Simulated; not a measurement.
## BeS (F-43m): ε∞ against volume

The cell of BeS (F-43m) is scaled evenly and the response computed anew at each volume, on one mesh.

It takes space group F-43m (No. 216, cubic). The conventional cell has a = 4.850 Å, b = 4.850 Å, c = 4.850 Å, α = 90.00°, β = 90.00°, γ = 90.00°. Around S on site c lie 4 Be at 2.10 Å. Be on site a has 4 S at 2.10 Å as nearest neighbours.

Method: PBEsol, independent particles, k-mesh 8×8×8 with interpolation inside its cells, Gaussian parameter 0.1 eV.

Launch of the response step: `dft run input.yaml --threads 4 --pin off --max-ram 8192MiB --backend cpu --events-out ev --progress --plain --runs-dir out`. The series took 32 s in all, on 4 threads of Intel(R) Xeon(R) Processor @ 2.50GHz (Skylake/Cascade Lake) (shared host).

| V/V₀ | V (Å³, primitive cell) | ε∞ |
| --- | --- | --- |
| 0.94 | 26.81 | 6.0042 |
| 0.96 | 27.38 | 5.9582 |
| 0.98 | 27.95 | 5.9157 |
| 1.00 | 28.52 | 5.8765 |
| 1.02 | 29.09 | 5.8403 |
| 1.04 | 29.66 | ? |
| 1.06 | 30.23 | 5.7762 |

For small changes the quantity should be close to linear in ln V.

Working, on the rows shown:

| x = ln(V/V₀) | y = ε∞ |
| --- | --- |
| -0.0618754 | 6.0042 |
| -0.040822 | 5.9582 |
| -0.0202027 | 5.9157 |
| 0 | 5.8765 |
| 0.0198026 | 5.8403 |
| 0.0582689 | 5.7762 |

Means: x̄ = -0.0074714, ȳ = 5.8952. Σ(x − x̄)(y − ȳ) = -0.01775, Σ(x − x̄)² = 0.009356. Slope = -0.01775 / 0.009356 = -1.897; intercept = ȳ − slope · x̄ = 5.881. The line misses the rows shown by at most 0.0058.

Predict the last column of the withheld row from the fit.

At x = 0.039221 the line gives y = 5.8066. The run gave 5.8069, so the interpolation is off by 0.00031, 0.1 % of the range in the table.

Between the rows on either side of x = 0 the slope is (5.8403 − 5.9157) / (0.019803 − (-0.020203)) = -1.885. So d ln ε∞/d ln V = -0.32 at V₀: ε∞ rises under slight compression. Fixed polarisabilities with Lorentz local fields (Clausius-Mossotti) would give −(ε − 1)(ε + 2)/3ε = -2.18, so the polarisability itself falls as the cell is compressed. The cell comes from an older database entry, whose edges can be off by a per cent or so. Excitons are left out and so are local fields; PBEsol gaps are as a rule too small.
